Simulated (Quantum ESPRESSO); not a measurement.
Computed results, one entry a study.

### Bands by layer and vacuum level of monolayer T-CdCl2, strain -4 %

The cell holds 3 atoms: 2 Cl and 1 Cd. Cell: a = 3.696 Å, b = 3.696 Å, c = 17.910 Å, α = 90.0°, β = 90.0°, γ = 120.0°. It derives from CdCl2. How the cell was made: sheets cut from a layered crystal; 1 sheet; biaxial strain (%): -4.; then relaxed. Regions: L1, 1 atom (1 Cl); L2, 1 atom (1 Cd); L3, 1 atom (1 Cl). Vacuum lies along c.

```xyz
3
Lattice="3.6960 0.0000 0.0000 -1.8480 3.2008 0.0000 0.0000 0.0000 17.9100" Properties=species:S:1:pos:R:3
Cl    0.0000    2.1339   10.4515
Cd    1.8480    1.0669    8.9550
Cl    0.0000    0.0000    7.4585
```

```yaml
method: DFT, PBEsol, plane waves, ultrasoft GBRV pseudopotentials, scalar-relativistic
program: Quantum ESPRESSO 7.5
settings_of_one_run: cutoff 544.2 eV, 12×12×1 k-mesh, fd occupations, smearing width 0.02 eV, gbrv-pbesol-1.5, 21 bands, spectral half width 0.1 eV, supercell matrix ([1, 0, 0], [0, 1, 0], [0, 0, 1]), primitive lattice ([3.696, 0.0, 0.0], [-1.848, 3.200828, 0.0], [0.0, 0.0, 17.91]) Å, weights of the smooth orbitals' plane-wave coefficients, renormalised
notes: Spin–orbit coupling is left out, which matters for the heavy atoms here. The affinity uses the Kohn–Sham gap, which is too small, so the true affinity is lower and the true ionisation potential usually higher.
ionisation_potential: 7.77 eV
electron_affinity_kohn_sham: 3.77 eV
```

The valence top of monolayer T-CdCl2, strain -4 % lies 7.77 eV below the vacuum and the lowest empty level 3.77 eV. The gap on the path is direct at Γ.

Measured cost of this study's runs, whether or not they are used above (CdCl2, 3 atoms, cutoff 544.2 eV), on shared hosts:

| program | run | level | k-mesh | hardware | wall time |
| --- | --- | --- | --- | --- | --- |
| Quantum ESPRESSO's pw.x | relaxation of atoms | PBEsol+D3(BJ) | 6×6×1 | 4 MPI ranks of Intel Xeon at 2.70GHz | 96 s |
| Quantum ESPRESSO's pw.x | SCF | PBEsol | 12×12×1 | 4 MPI ranks of Intel Xeon at 2.70GHz | 37 s |
| Quantum ESPRESSO's pp.x and average.x | post-processing | PBEsol | 12×12×1 | 1 thread of Intel Xeon at 2.70GHz | 4.2 s |
| Quantum ESPRESSO's pw.x | bands at fixed density | PBEsol | – | 4 MPI ranks of Intel Xeon at 2.70GHz | 38 s |

Each time is that of one step. Some steps read the files of earlier runs, which need not all be listed here.

[Logs are printed without paths, hosts, clocks, repeated set-up lines and the standing remarks that a program may print on its own settings, such as how far it seeks lower states.]

[Hosts, paths, dates, database ids (printed as entryN), source tags and the programs' standing remarks are cut or masked in the printed files.]

[Maps of the electrostatic potential energy from the unnamed code leave out the sawtooth potential of an applied field or a dipole correction, so their vacuum need not be flat; work functions include it.]
